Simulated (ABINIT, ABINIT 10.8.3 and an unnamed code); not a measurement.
# Do two plane-wave codes agree on KHF2 (I4/mcm)?

At matched settings, how closely do two programs agree for KHF2 (I4/mcm)?

Method: PBEsol and many-body steps on it, plane waves, in ABINIT 10.8.3 and the unnamed code.

Report form: the programs' logs are mostly left out.

### 1. Starting point

It takes space group I4/mcm (No. 140, tetragonal). Conventional cell: a = 5.670 Å, b = 5.670 Å, c = 6.810 Å, α = 90.00°, β = 90.00°, γ = 90.00°. K has 8 F at 2.77 Å nearest. Nearest to H lie 2 F at 1.13 Å. F has 1 H at 1.13 Å and 4 K at 2.77 Å nearest. Farther neighbours and most contacts between anions are not listed.

The cell and positions come from the Crystallography Open Database and are kept as given unless a step says otherwise.

### 2. Empty states on the mesh, 2×2×2 mesh, 221 bands

This step: ABINIT 10.8.3; DFT, PBEsol, plane waves, norm-conserving pseudopotentials.

The sums over transitions need many empty states on a uniform mesh; this step solves for them.

Contents of run.abi:

```
acell 3*1.0 Angstrom
rprim 
  -2.835000000000 2.835000000000 3.405000000000
  2.835000000000 -2.835000000000 3.405000000000
  2.835000000000 2.835000000000 -3.405000000000
ntypat 3
znucl 19 1 9
natom 8
typat 1 1 2 2 3 3 3 3
xred 
  0.250000000000 0.250000000000 -0.000000000000
  0.750000000000 0.750000000000 -0.000000000000
  0.500000000000 -0.000000000000 0.500000000000
  0.000000000000 0.500000000000 0.500000000000
  0.640800000000 0.140800000000 0.781600000000
  0.140800000000 0.359200000000 0.500000000000
  0.359200000000 0.859200000000 0.218400000000
  0.859200000000 0.640800000000 0.500000000000
pp_dirpath "pseudos"
pseudos "K.upf, H.upf, F.upf"
ecut 36
ngkpt 2 2 2
nshiftk 1
shiftk 0 0 0
kptopt 1
chksymbreak 0
iscf -2
irdden 1
istwfk *1
nband 221
nbdbuf 20
tolwfr 1e-09
nstep 60
prtvol 0
indata_prefix "in"
outdata_prefix "out"
tmpdata_prefix "tmp"
```

On the command line:

```bash
> OMP_NUM_THREADS=1 mpirun -n 4 abinit run.abi > log
```

This step gave:

```yaml
gap: 7.017 eV
k_of_the_valence_top: 0.5, 0.5, 0.5
k_of_the_conduction_bottom: 0, 0, 0
least_direct_gap: 7.072 eV
k_points_computed: 4
lowest_point_of_the_top_converged_band_above_the_valence_top: 76.3078 eV
```

On this mesh the gap is 7.017 eV.

The density comes from a self-consistent run that is not shown.

### 3. Screening, 2×2×2 mesh, 96 bands, screening to 114.3 eV

The RPA dielectric matrix is built and inverted for each q.

This step: RPA screening on PBEsol, plane waves, norm-conserving pseudopotentials.

run.abi, as its differences from that of step 2:

```diff
@@ -26,10 +26,11 @@
 chksymbreak 0
-iscf -2
-irdden 1
 istwfk *1
-nband 221
-nbdbuf 20
-tolwfr 1e-09
-nstep 60
-prtvol 0
+occopt 1
+irdwfk 1
+optdriver 3
+nband 96
+ecuteps 4.2
+inclvkb 2
+awtr 1
+symchi 1
 indata_prefix "in"
```

This step gave:

```
ε∞ with local fields, on this mesh, along the program's q direction : 1.841
the same without local fields                                       : 1.995
plasma frequency                                                    : 24.59 eV
plane waves in the screening matrix                                 : 305
```

Local fields lower ε∞ by 8 %. On a Γ-centred mesh this coarse the value itself is usually too large, while a short band sum pulls it down.

### 4. ABINIT, norm-conserving, Godby-Needs plasmon pole

The self-energy is evaluated for the states that the input lists, and the levels follow from it, in one-shot runs by the linearised quasiparticle equation.

This step: G0W0 on PBEsol, plane waves, norm-conserving pseudopotentials.

run.abi, as its differences from that of step 3:

```diff
@@ -29,8 +29,17 @@
 irdwfk 1
-optdriver 3
+optdriver 4
 nband 96
+gwcalctyp 0
+ecutsigx 36
+symsigma 1
+nkptgw 2
+kptgw 
+  0.5000000000 0.5000000000 0.5000000000
+  0.0000000000 0.0000000000 0.0000000000
+bdgw 
+  22 26
+  22 26
 ecuteps 4.2
-inclvkb 2
-awtr 1
-symchi 1
+irdscr 1
+ppmodel 1
 indata_prefix "in"
```

This step gave:

```
G0W0 gap on the points computed              : 10.93 eV
starting gap on the mesh                     : 7.017 eV
k of the valence top                         : 0, 0, 0
k of the conduction bottom                   : 0, 0, 0
Z at the valence top                         : 0.833
Z at the conduction bottom                   : 0.91
least direct G0W0 gap on the computed points : 10.93 eV
```

The gap on the mesh goes from 7.02 eV to 10.93 eV, a correction of +3.91 eV.

### 5. Screening, 2×2×2 mesh, 96 bands, screening to 114.3 eV

This step: RPA screening on PBEsol, plane waves, norm-conserving pseudopotentials.

run.abi, as its differences from that of step 4:

```diff
@@ -29,17 +29,14 @@
 irdwfk 1
-optdriver 4
+optdriver 3
 nband 96
-gwcalctyp 0
-ecutsigx 36
-symsigma 1
-nkptgw 2
-kptgw 
-  0.5000000000 0.5000000000 0.5000000000
-  0.0000000000 0.0000000000 0.0000000000
-bdgw 
-  22 26
-  22 26
 ecuteps 4.2
-irdscr 1
-ppmodel 1
+inclvkb 2
+awtr 1
+symchi 1
+gwcalctyp 2
+nfreqre 16
+freqremax 40 eV
+nfreqim 8
+spmeth 1
+nomegasf 120
 indata_prefix "in"
```

Numbers from this step:

| Quantity | Value |
| --- | --- |
| ε∞ with local fields, on this mesh, along the program's q direction | 1.842 |
| the same without local fields | 1.995 |
| plasma frequency | 24.59 eV |
| plane waves in the screening matrix | 305 |

### 6. ABINIT, norm-conserving, contour deformation

This step: G0W0 on PBEsol, plane waves, norm-conserving pseudopotentials.

run.abi, as its differences from that of step 5:

```diff
@@ -29,14 +29,16 @@
 irdwfk 1
-optdriver 3
+optdriver 4
 nband 96
+gwcalctyp 2
+ecutsigx 36
+symsigma 1
+nkptgw 2
+kptgw 
+  0.5000000000 0.5000000000 0.5000000000
+  0.0000000000 0.0000000000 0.0000000000
+bdgw 
+  22 26
+  22 26
 ecuteps 4.2
-inclvkb 2
-awtr 1
-symchi 1
-gwcalctyp 2
-nfreqre 16
-freqremax 40 eV
-nfreqim 8
-spmeth 1
-nomegasf 120
+irdscr 1
 indata_prefix "in"
```

This step gave:

| Item | Value |
| --- | --- |
| G0W0 gap on the points computed | 10.91 eV |
| starting gap on the mesh | 7.017 eV |
| k of the valence top | 0, 0, 0 |
| k of the conduction bottom | 0, 0, 0 |
| Z at the valence top | 0.823 |
| Z at the conduction bottom | 0.907 |
| least direct G0W0 gap on the computed points | 10.91 eV |

Against G0W0 in ABINIT (2×2×2 mesh, 96 bands, screening to 114.3 eV, Godby-Needs plasmon pole), the gap moves by −0.015 eV.

### 7. The unnamed code, norm-conserving, Godby-Needs plasmon pole

This step: unnamed code; G0W0 on PBEsol, plane waves, norm-conserving pseudopotentials.

G0W0 replaces the xc potential by the self-energy, built once from these orbitals. Only a window of levels is corrected, while the sums run over the empty bands that the input names.

Contents of input.yaml:

```yaml
crystal:
  lattice:
    - [-2.835, 2.835, 3.405]
    - [2.835, -2.835, 3.405]
    - [2.835, 2.835, -3.405]
  atoms:
    - { symbol: K, position: [0.25, 0.25, 0.0] }
    - { symbol: K, position: [0.75, 0.75, 0.0] }
    - { symbol: H, position: [0.5, 0.0, 0.5] }
    - { symbol: H, position: [0.0, 0.5, 0.5] }
    - { symbol: F, position: [0.6408, 0.1408, 0.7816] }
    - { symbol: F, position: [0.1408, 0.3592, 0.5] }
    - { symbol: F, position: [0.3592, 0.8592, 0.2184] }
    - { symbol: F, position: [0.8592, 0.6408, 0.5] }
kpoints:
  mp_grid: { grid: [2, 2, 2] }
hamiltonian:
  xc: pbesol
  pseudopotentials: { kind: nc, accuracy: standard }
scf:
  occupations: { method: fixed }
gw:
  n_empty_bands: 72
  ecut_chi: 114.29
  qp_bands: [v2, c2]
  qp_kpoints: [[0.5, 0.5, 0.5], [0.0, 0.0, 0.0]]
  screening: { model: godby_needs }
  pair_densities: pseudo
  plasmon_pole_fit_frequency: 24.5887
basis:
  ecutwfc: 979.61
```

On the command line:

```bash
> dft run input.yaml --threads 4 --pin off --max-ram 7372MiB --backend cpu --events-out ev --progress --plain --runs-dir out
```

Wall time 3.1 s (4 threads); peak memory 0.72 GiB; 11 s of CPU time.

Numbers from this step:

* G0W0 gap on the points computed: 11.18 eV
* starting gap on the mesh: 7.017 eV
* Z at the valence top: 0.8220
* Z at the conduction bottom: 0.9039
* k of the valence top: -0.5, -0.5, -0.5
* k of the conduction bottom: 0, 0, 0
* gap by the linearised equation: 11.23 eV

Against G0W0 in ABINIT (2×2×2 mesh, 96 bands, screening to 114.3 eV, Godby-Needs plasmon pole), the gap moves by +0.251 eV.

### 8. The unnamed code, PAW, contour deformation

This step: G0W0 on PBEsol, plane waves, PAW.

input.yaml, as its differences from that of step 7:

```diff
@@ -18,3 +18,2 @@
   xc: pbesol
-  pseudopotentials: { kind: nc, accuracy: standard }
 scf:
@@ -26,6 +25,2 @@
   qp_kpoints: [[0.5, 0.5, 0.5], [0.0, 0.0, 0.0]]
-  screening: { model: godby_needs }
-  pair_densities: pseudo
-  plasmon_pole_fit_frequency: 24.5887
-basis:
-  ecutwfc: 979.61
+  screening: { model: contour_deformation }
```

The job ended after 1.7 s (4 threads; peak memory 0.46 GiB; 5.2 s of CPU time).

Numbers from this step:

```
G0W0 gap on the points computed : 11.03 eV
starting gap on the mesh        : 6.999 eV
Z at the valence top            : 0.8137
Z at the conduction bottom      : 0.8989
k of the valence top            : 0, 0, 0
k of the conduction bottom      : 0, 0, 0
gap by the linearised equation  : 11.08 eV
```

Against G0W0 in ABINIT (2×2×2 mesh, 96 bands, screening to 114.3 eV, contour deformation), the gap moves by +0.112 eV.

### 9. The unnamed code, norm-conserving, contour deformation

This step: G0W0 on PBEsol, plane waves, norm-conserving pseudopotentials.

input.yaml, as its differences from that of step 8:

```diff
@@ -18,2 +18,3 @@
   xc: pbesol
+  pseudopotentials: { kind: nc, accuracy: standard }
 scf:
@@ -26 +27,4 @@
   screening: { model: contour_deformation }
+  pair_densities: pseudo
+basis:
+  ecutwfc: 979.61
```

It took 3.3 s on 4 threads; peak memory 0.72 GiB.

Numbers from this step:

```
G0W0 gap on the points computed : 11.13 eV
starting gap on the mesh        : 7.017 eV
k of the valence top            : -0.5, -0.5, -0.5
k of the conduction bottom      : 0, 0, 0
gap by the linearised equation  : 11.20 eV
```

Against G0W0 in ABINIT (2×2×2 mesh, 96 bands, screening to 114.3 eV, contour deformation), the gap moves by +0.215 eV.

### 10. Side by side

Times are wall times on the hardware named with each run, good to a factor of about two.

| run | mesh | bands | screening cutoff (eV) | DFT gap (eV) | gap on the mesh (eV) | direct (eV) | ε∞ used | time |
| --- | --- | --- | --- | --- | --- | --- | --- | --- |
| ABINIT, norm-conserving, Godby-Needs plasmon pole | 2×2×2 | 96 | 114.3 | 7.017 | 10.930 | 10.930 | 1.84 | - |
| ABINIT, norm-conserving, contour deformation | 2×2×2 | 96 | 114.3 | 7.017 | 10.915 | 10.915 | 1.84 | - |
| unnamed code, norm-conserving, Godby-Needs plasmon pole | 2×2×2 | 96 | 114.29 | 7.017 | 11.181 | - | 1.83 | 3.1 s |
| unnamed code, PAW, contour deformation | 2×2×2 | 96 | 114.29 | 6.999 | 11.027 | - | 1.84 | 1.7 s |
| unnamed code, norm-conserving, contour deformation | 2×2×2 | 96 | 114.29 | 7.017 | 11.130 | - | 1.83 | 3.3 s |

### 11. Summary of results

| Property | Result |
| --- | --- |
| ABINIT, norm-conserving, Godby-Needs plasmon pole | 10.930 eV |
| ABINIT, norm-conserving, contour deformation | 10.915 eV |
| unnamed code, norm-conserving, Godby-Needs plasmon pole | 11.181 eV |
| unnamed code, PAW, contour deformation | 11.027 eV |
| unnamed code, norm-conserving, contour deformation | 11.130 eV |
| known limits | not at the basis limit; coarse k mesh |

In words: unnamed code, norm-conserving, Godby-Needs plasmon pole lies +0.251 eV from ABINIT, norm-conserving, Godby-Needs plasmon pole; the starts differ by −0.0004 eV and the shifts by +0.251 eV. The unnamed code solves the quasiparticle equation for its root while ABINIT linearises it; linearised, the unnamed code gives 11.233 eV, +0.303 eV from ABINIT. The unnamed code, PAW, contour deformation lies +0.112 eV from ABINIT, norm-conserving, contour deformation; the starts differ by −0.018 eV and the shifts by +0.130 eV. The unnamed code solves the quasiparticle equation for its root while ABINIT linearises it; linearised, the unnamed code gives 11.085 eV, +0.170 eV from ABINIT. The unnamed code, norm-conserving, contour deformation lies +0.215 eV from ABINIT, norm-conserving, contour deformation; the starts differ by −0.0004 eV and the shifts by +0.215 eV. The unnamed code solves the quasiparticle equation for its root while ABINIT linearises it; linearised, the unnamed code gives 11.205 eV, +0.290 eV from ABINIT. Rows with PAW differ in potentials and in the treatment of core-valence exchange; only pairs with norm-conserving files and the same frequency model test the programs themselves. The unnamed code builds its density on the GW mesh itself and its time holds the whole chain; ABINIT read a density from a denser mesh. Bands and cutoff are finite, so the gap is not at the basis limit. The miss can reach some tenths of an eV and take either sign; the mesh is an error of its own. In the G0W0 runs levels were corrected at 2 k points alone, so a gap called «on the mesh» is the least over those, and an edge elsewhere would be missed. The 2×2×2 mesh is coarse for this cell (its supercell is 11 Å along the shortest edge). The RPA ε∞ on it, from the PBEsol start, is 1.78 and 1.86; such meshes misread the long-range screening, most where the gap is narrow.

[Paths, hosts, dates, memory and timing lines, banners, echoed tables and standing remarks are left out of the program output.]

[Logs are printed without paths, hosts, clocks, repeated set-up lines and the standing remarks that a program may print on its own settings, such as how far it seeks lower states.]

[Runs of the session that timed out or met a known fault of the program may be left out.]

[Hosts, paths, dates, database ids (printed as entryN), source tags and the programs' standing remarks are cut or masked in the printed files.]

[G0W0 gaps are taken among the corrected bands and points alone; a level outside them can change the order at an edge.]

[Where the unnamed code stands beside ABINIT at settings called matched, ABINIT's density can come from a denser mesh and the files from another edition; pairs whose starting gaps differed by over 0.03 eV were left out, so agreement reads better than it is.]
